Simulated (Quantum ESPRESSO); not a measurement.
# Band extrema and thermoelectric coefficients of CaO (Lime), part 2 of 4

Wanted: the gap, valleys, effective masses and constant-relaxation-time transport of CaO (Lime).

Quantum ESPRESSO 7.5; DFT PBE, scalar-relativistic, plane waves, PseudoDojo norm-conserving pseudopotentials, table sr-pbe-0.4.1-standard.

So far, gap on the ground-state mesh (eV): step 2 (a first look on a coarse mesh) 3.66.

**3. Ground state**

The self-consistent density of the unstrained cell, on which its band runs build.

File scf.in:

```
&CONTROL
  calculation = 'scf'
  prefix      = 'x'
  outdir      = './tmp'
  pseudo_dir  = './pseudo'
  tprnfor     = .true.
  tstress     = .true.
/
&SYSTEM
  ibrav       = 0
  nat         = 2
  ntyp        = 2
  ecutwfc     = 84.0
  occupations = 'fixed'
  nbnd        = 10
/
&ELECTRONS
  conv_thr         = 1.0d-12
  mixing_beta      = 0.7
  electron_maxstep = 100
/
ATOMIC_SPECIES
 Ca     40.0780  Ca.upf
 O      15.9990  O.upf
CELL_PARAMETERS angstrom
     0.000000000    2.406500000    2.406500000
     2.406500000    0.000000000    2.406500000
     2.406500000    2.406500000    0.000000000
ATOMIC_POSITIONS crystal
 Ca     0.000000000   0.000000000   0.000000000
 O      0.500000000   0.500000000   0.500000000
K_POINTS automatic
 8 8 8 0 0 0
```

Started as:

```bash
> OMP_NUM_THREADS=1 mpirun -n 4 pw.x -nk 4 -in scf.in > scf.out
```

What it wrote:

```text
[banner, memory and clock lines left out]
Program PWSCF v.7.5

     Message from routine setup:
     using ibrav=0 with symmetry is DISCOURAGED, use correct ibrav instead

     G-vector sticks info

     bravais-lattice index     =            0
     lattice parameter (alat)  =       6.4313  a.u.
     unit-cell volume          =     188.0980 (a.u.)^3
     number of atoms/cell      =            2
     number of atomic types    =            2
     number of electrons       =        16.00
     number of Kohn-Sham states=           10
     kinetic-energy cutoff     =      84.0000  Ry
     charge density cutoff     =     336.0000  Ry
     scf convergence threshold =      1.0E-12
     mixing beta               =       0.7000
     number of iterations used =            8  plain     mixing
     Exchange-correlation= PBE
                           (   1   4   3   4   0   0   0)

     celldm(1)=   6.431314  celldm(2)=   0.000000  celldm(3)=   0.000000
     celldm(4)=   0.000000  celldm(5)=   0.000000  celldm(6)=   0.000000

     crystal axes: (cart. coord. in units of alat)
               a(1) = (   0.000000   0.707107   0.707107 )
               a(2) = (   0.707107   0.000000   0.707107 )
               a(3) = (   0.707107   0.707107   0.000000 )

     reciprocal axes: (cart. coord. in units 2 pi/alat)
               b(1) = ( -0.707107  0.707107  0.707107 )
               b(2) = (  0.707107 -0.707107  0.707107 )
               b(3) = (  0.707107  0.707107 -0.707107 )

     PseudoPot. # 1 for Ca read from file:
     ./pseudo/Ca.upf
     Pseudo is Norm-conserving + core correction, Zval = 10.0
     Using radial grid of 1766 points,  6 beta functions with:
                l(1) =   0
                l(2) =   0
                l(3) =   1
                l(4) =   1
                l(5) =   2
                l(6) =   2

     PseudoPot. # 2 for O  read from file:
     ./pseudo/O.upf
     Pseudo is Norm-conserving + core correction, Zval =  6.0
     Using radial grid of  936 points,  5 beta functions with:
                l(1) =   0
                l(2) =   0
                l(3) =   1
                l(4) =   1
                l(5) =   2

     atomic species   valence    mass     pseudopotential
     Ca               10.00    40.07800     Ca( 1.00)
     O                 6.00    15.99900     O ( 1.00)

     48 Sym. Ops., with inversion, found

   Cartesian axes

     site n.     atom                  positions (alat units)
         1        Ca     tau(   1) = (   0.0000000   0.0000000   0.0000000  )
         2        O      tau(   2) = (   0.7071068   0.7071068   0.7071068  )

     number of k points=    29
                       cart. coord. in units 2pi/alat
        k(    1) = (   0.0000000   0.0000000   0.0000000), wk =   0.0039062
        k(    2) = (   0.0883883   0.0883883  -0.0883883), wk =   0.0312500
        k(    3) = (   0.1767767   0.1767767  -0.1767767), wk =   0.0312500
        k(    4) = (   0.2651650   0.2651650  -0.2651650), wk =   0.0312500
        k(    5) = (  -0.3535534  -0.3535534   0.3535534), wk =   0.0156250
        k(    6) = (   0.1767767   0.0000000   0.0000000), wk =   0.0234375
        k(    7) = (   0.2651650   0.0883883  -0.0883883), wk =   0.0937500
        k(    8) = (   0.3535534   0.1767767  -0.1767767), wk =   0.0937500
        k(    9) = (  -0.2651650  -0.4419417   0.4419417), wk =   0.0937500
        k(   10) = (  -0.1767767  -0.3535534   0.3535534), wk =   0.0937500
        k(   11) = (  -0.0883883  -0.2651650   0.2651650), wk =   0.0937500
        k(   12) = (   0.0000000  -0.1767767   0.1767767), wk =   0.0468750
        k(   13) = (   0.3535534   0.0000000   0.0000000), wk =   0.0234375
        k(   14) = (   0.4419417   0.0883883  -0.0883883), wk =   0.0937500
        k(   15) = (  -0.1767767  -0.5303301   0.5303301), wk =   0.0937500
        k(   16) = (  -0.0883883  -0.4419417   0.4419417), wk =   0.0937500
[...]
k(   22) = (   0.3535534   0.1767767   0.0000000), wk =   0.0937500
        k(   23) = (  -0.2651650  -0.4419417   0.6187184), wk =   0.1875000
        k(   24) = (  -0.1767767  -0.3535534   0.5303301), wk =   0.0937500
        k(   25) = (  -0.1767767  -0.5303301   0.7071068), wk =   0.0937500
        k(   26) = (  -0.0883883  -0.4419417   0.6187184), wk =   0.1875000
        k(   27) = (   0.0000000  -0.3535534   0.5303301), wk =   0.0937500
        k(   28) = (  -0.7071068   0.1767767  -0.0000000), wk =   0.0468750
        k(   29) = (  -0.7071068   0.3535534   0.0000000), wk =   0.0234375

     Dense  grid:    19603 G-vectors     FFT dimensions: (  40,  40,  40)

     Initial potential from superposition of free atoms

     starting charge      15.9951, renormalised to      16.0000
     Starting wfcs are    9 randomized atomic wfcs +    1 random wfcs

     per-process dynamical memory:    19.1 Mb

     Self-consistent Calculation

     iteration #  1     ecut=    84.00 Ry     beta= 0.70
     Davidson diagonalization with overlap
     ethr =  1.00E-02,  avg # of iterations =  6.8

     total energy              =    -110.48067460 Ry
     estimated scf accuracy    <       0.53838200 Ry

     iteration #  2     ecut=    84.00 Ry     beta= 0.70
     Davidson diagonalization with overlap
     ethr =  3.36E-03,  avg # of iterations =  4.5

     total energy              =    -110.47278444 Ry
     estimated scf accuracy    <       1.57511878 Ry

     iteration #  3     ecut=    84.00 Ry     beta= 0.70
     Davidson diagonalization with overlap
     ethr =  3.36E-03,  avg # of iterations =  3.8

     total energy              =    -110.77125561 Ry
     estimated scf accuracy    <       0.00587447 Ry

     iteration #  4     ecut=    84.00 Ry     beta= 0.70
     Davidson diagonalization with overlap
     ethr =  3.67E-05,  avg # of iterations =  5.2

     total energy              =    -110.77400619 Ry
     estimated scf accuracy    <       0.00206754 Ry

     iteration #  5     ecut=    84.00 Ry     beta= 0.70
     Davidson diagonalization with overlap
     ethr =  1.29E-05,  avg # of iterations =  3.4

     total energy              =    -110.77444317 Ry
     estimated scf accuracy    <       0.00000435 Ry

     iteration #  6     ecut=    84.00 Ry     beta= 0.70
     Davidson diagonalization with overlap
     ethr =  2.72E-08,  avg # of iterations =  5.7

     total energy              =    -110.77445987 Ry
     estimated scf accuracy    <       0.00000379 Ry

     iteration #  7     ecut=    84.00 Ry     beta= 0.70
     Davidson diagonalization with overlap
     ethr =  2.37E-08,  avg # of iterations =  2.1

     total energy              =    -110.77445983 Ry
     estimated scf accuracy    <       0.00000058 Ry

     iteration #  8     ecut=    84.00 Ry     beta= 0.70
     Davidson diagonalization with overlap
     ethr =  3.60E-09,  avg # of iterations =  4.2

     total energy              =    -110.77446014 Ry
     estimated scf accuracy    <       0.00000036 Ry

     iteration #  9     ecut=    84.00 Ry     beta= 0.70
     Davidson diagonalization with overlap
     ethr =  2.23E-09,  avg # of iterations =  1.1

     total energy              =    -110.77446011 Ry
     estimated scf accuracy    <       0.00000010 Ry

     iteration # 10     ecut=    84.00 Ry     beta= 0.70
     Davidson diagonalization with overlap
     ethr =  6.13E-10,  avg # of iterations =  2.9

     total energy              =    -110.77446014 Ry
     estimated scf accuracy    <          1.2E-10 Ry

     iteration # 11     ecut=    84.00 Ry     beta= 0.70
     Davidson diagonalization with overlap
     ethr =  7.67E-13,  avg # of iterations =  7.5

     total energy              =    -110.77446014 Ry
     estimated scf accuracy    <          7.9E-09 Ry

     iteration # 12     ecut=    84.00 Ry     beta= 0.70
     Davidson diagonalization with overlap
     ethr =  7.67E-13,  avg # of iterations =  5.6

     total energy              =    -110.77446014 Ry
     estimated scf accuracy    <          5.6E-10 Ry

     iteration # 13     ecut=    84.00 Ry     beta= 0.70
     Davidson diagonalization with overlap
     ethr =  7.67E-13,  avg # of iterations =  3.9

     End of self-consistent calculation

          k = 0.0000 0.0000 0.0000 (  2445 PWs)   bands (ev):

   -29.9285 -10.6889 -10.6889 -10.6889  -7.7172   7.7453   7.7453   7.7453
    12.4602  13.9727

          k = 0.0884 0.0884-0.0884 (  2463 PWs)   bands (ev):

   -29.9140 -10.8909 -10.6968 -10.6968  -7.5050   7.2183   7.5393   7.5393
    13.1384  13.9323

          k = 0.1768 0.1768-0.1768 (  2451 PWs)   bands (ev):

   -29.8788 -11.2995 -10.7155 -10.7155  -7.0699   6.2304   7.0974   7.0974
    13.9975  14.5875

          k = 0.2652 0.2652-0.2652 (  2455 PWs)   bands (ev):

   -29.8433 -11.6408 -10.7341 -10.7341  -6.6988   5.4352   6.7127   6.7127
    14.4446  15.8128

          k =-0.3536-0.3536 0.3536 (  2452 PWs)   bands (ev):

   -29.8284 -11.7691 -10.7418 -10.7418  -6.5570   5.1382   6.5661   6.5661
    14.7770  16.2337

          k = 0.1768 0.0000 0.0000 (  2461 PWs)   bands (ev):

   -29.9092 -10.8952 -10.7216 -10.7216  -7.4679   6.9256   7.6275   7.6275
    13.2042  14.5339

          k = 0.2652 0.0884-0.0884 (  2459 PWs)   bands (ev):

   -29.8811 -11.1788 -10.7525 -10.7386  -7.1841   6.2950   7.2724   7.3746
    13.2605  14.1749

          k = 0.3536 0.1768-0.1768 (  2445 PWs)   bands (ev):

   -29.8458 -11.4995 -10.7712 -10.7677  -6.8666   5.7276   6.7844   6.9779
    13.6443  15.2666

          k =-0.2652-0.4419 0.4419 (  2446 PWs)   bands (ev):

   -29.8241 -11.6780 -10.8043 -10.7671  -6.6789   5.3872   6.5780   6.6781
    14.4260  15.3008

          k =-0.1768-0.3536 0.3536 (  2435 PWs)   bands (ev):

   -29.8290 -11.6448 -10.8244 -10.7425  -6.6979   5.4282   6.6127   6.7177
    14.5127  15.2664

          k =-0.0884-0.2652 0.2652 (  2455 PWs)   bands (ev):

   -29.8575 -11.4183 -10.8100 -10.7117  -6.9213   5.8741   6.8080   7.0984
    13.9357  14.9561

          k = 0.0000-0.1768 0.1768 (  2449 PWs)   bands (ev):

   -29.8927 -11.1060 -10.7576 -10.6927  -7.2557   6.5831   7.1827   7.4757
    13.7566  13.8872

          k = 0.3536 0.0000 0.0000 (  2429 PWs)   bands (ev):

   -29.8631 -11.1884 -10.8004 -10.8004  -7.2026   6.0853   7.4491   7.4491
    12.4629  14.3491

          k = 0.4419 0.0884-0.0884 (  2446 PWs)   bands (ev):

   -29.8352 -11.3328 -10.8504 -10.8314  -7.1238   5.9856   7.1304   7.2621
    12.4061  15.1836

          k =-0.1768-0.5303 0.5303 (  2437 PWs)   bands (ev):

   -29.8137 -11.4511 -10.9398 -10.8276  -6.9881   5.9723   6.6756   6.9561
    13.0963  15.5788

          k =-0.0884-0.4419 0.4419 (  2437 PWs)   bands (ev):

   -29.8113 -11.4886 -11.0041 -10.7913  -6.8674   5.8026   6.6571   6.7178
    14.1866  14.9199

          k = 0.0000-0.3536 0.3536 (  2437 PWs)   bands (ev):

[...]
k = 0.5303-0.0000 0.0000 (  2438 PWs)   bands (ev):

[...]
k =-0.0884-0.6187 0.6187 (  2440 PWs)   bands (ev):

[...]
k = 0.0000-0.5303 0.5303 (  2430 PWs)   bands (ev):

[...]
k =-0.7071 0.0000 0.0000 (  2450 PWs)   bands (ev):

[...]
k = 0.3536 0.1768 0.0000 (  2456 PWs)   bands (ev):

   -29.8531 -11.3375 -10.8442 -10.7507  -7.0253   5.9500   6.9805   7.2359
    13.1273  14.8391

          k =-0.2652-0.4419 0.6187 (  2441 PWs)   bands (ev):

   -29.8249 -11.4875 -10.9076 -10.7869  -6.8834   5.7689   6.6936   6.9138
    13.6228  15.2202

          k =-0.1768-0.3536 0.5303 (  2448 PWs)   bands (ev):

   -29.8132 -11.5483 -10.9224 -10.8115  -6.8288   5.7173   6.6315   6.7068
    14.4813  14.5642

          k =-0.1768-0.5303 0.7071 (  2435 PWs)   bands (ev):

   -29.8142 -11.3384 -10.9306 -10.8830  -7.1470   6.1305   6.9469   7.1141
    12.4734  15.5591

          k =-0.0884-0.4419 0.6187 (  2440 PWs)   bands (ev):

   -29.8024 -11.3108 -11.0498 -10.9078  -7.0769   6.2706   6.6451   6.8791
    13.2615  15.1005

          k = 0.0000-0.3536 0.5303 (  2450 PWs)   bands (ev):

   -29.8069 -11.3758 -11.0536 -10.8527  -6.9664   6.0250   6.7178   6.7349
    14.1880  14.3969

          k =-0.7071 0.1768-0.0000 (  2434 PWs)   bands (ev):

   -29.7983 -11.2247 -11.0100 -10.9662  -7.2924   6.4936   6.9043   7.0888
    12.2315  15.9974

          k =-0.7071 0.3536 0.0000 (  2468 PWs)   bands (ev):

   -29.7978 -11.1007 -11.0965 -11.0965  -7.1084   6.4788   6.6927   6.6927
    14.0540  14.0540

     highest occupied, lowest unoccupied level (ev):     7.7453   11.4074

!    total energy              =    -110.77446014 Ry
     estimated scf accuracy    <          9.3E-14 Ry

     The total energy is the sum of the following terms:
     one-electron contribution =     -25.34051235 Ry
     hartree contribution      =      20.74126030 Ry
     xc contribution           =     -23.24081532 Ry
     ewald contribution        =     -82.93439277 Ry

     convergence has been achieved in  13 iterations

     Forces acting on atoms (cartesian axes, Ry/au):

     atom    1 type  1   force =    -0.00000000   -0.00000000    0.00000000
     atom    2 type  2   force =     0.00000000    0.00000000   -0.00000000

     Total force =     0.000000     Total SCF correction =     0.000000

     Computing stress (Cartesian axis) and pressure

          total   stress  (Ry/bohr**3)                   (kbar)     P=        8.88
   0.00006035  -0.00000000   0.00000000            8.88       -0.00        0.00
  -0.00000000   0.00006035   0.00000000           -0.00        8.88        0.00
   0.00000000   0.00000000   0.00006035            0.00        0.00        8.88

     XML data file, charge density, pseudopotentials, collected wavefunctions
```

It took 6.5 s on 4 MPI ranks of Arm Neoverse V1, shared host; peak memory 0.08 GiB.

This step gave:

* free energy: -1507.1633 eV
* energy per atom: -753.5817 eV
* pressure: 0.8880 GPa
* gap on the ground-state mesh: 3.662 eV

At this level the gap is 3.66 eV on the k-mesh of the self-consistent run, which can miss the band edges.

[end of part 2 of 4]

[Launcher and loader lines and one remark on files are left out of these logs.]

[Logs are printed without paths, hosts, clocks, repeated set-up lines and the standing remarks that a program may print on its own settings, such as how far it seeks lower states.]

[Hosts, paths, dates, database ids (printed as entryN), source tags and the programs' standing remarks are cut or masked in the printed files.]
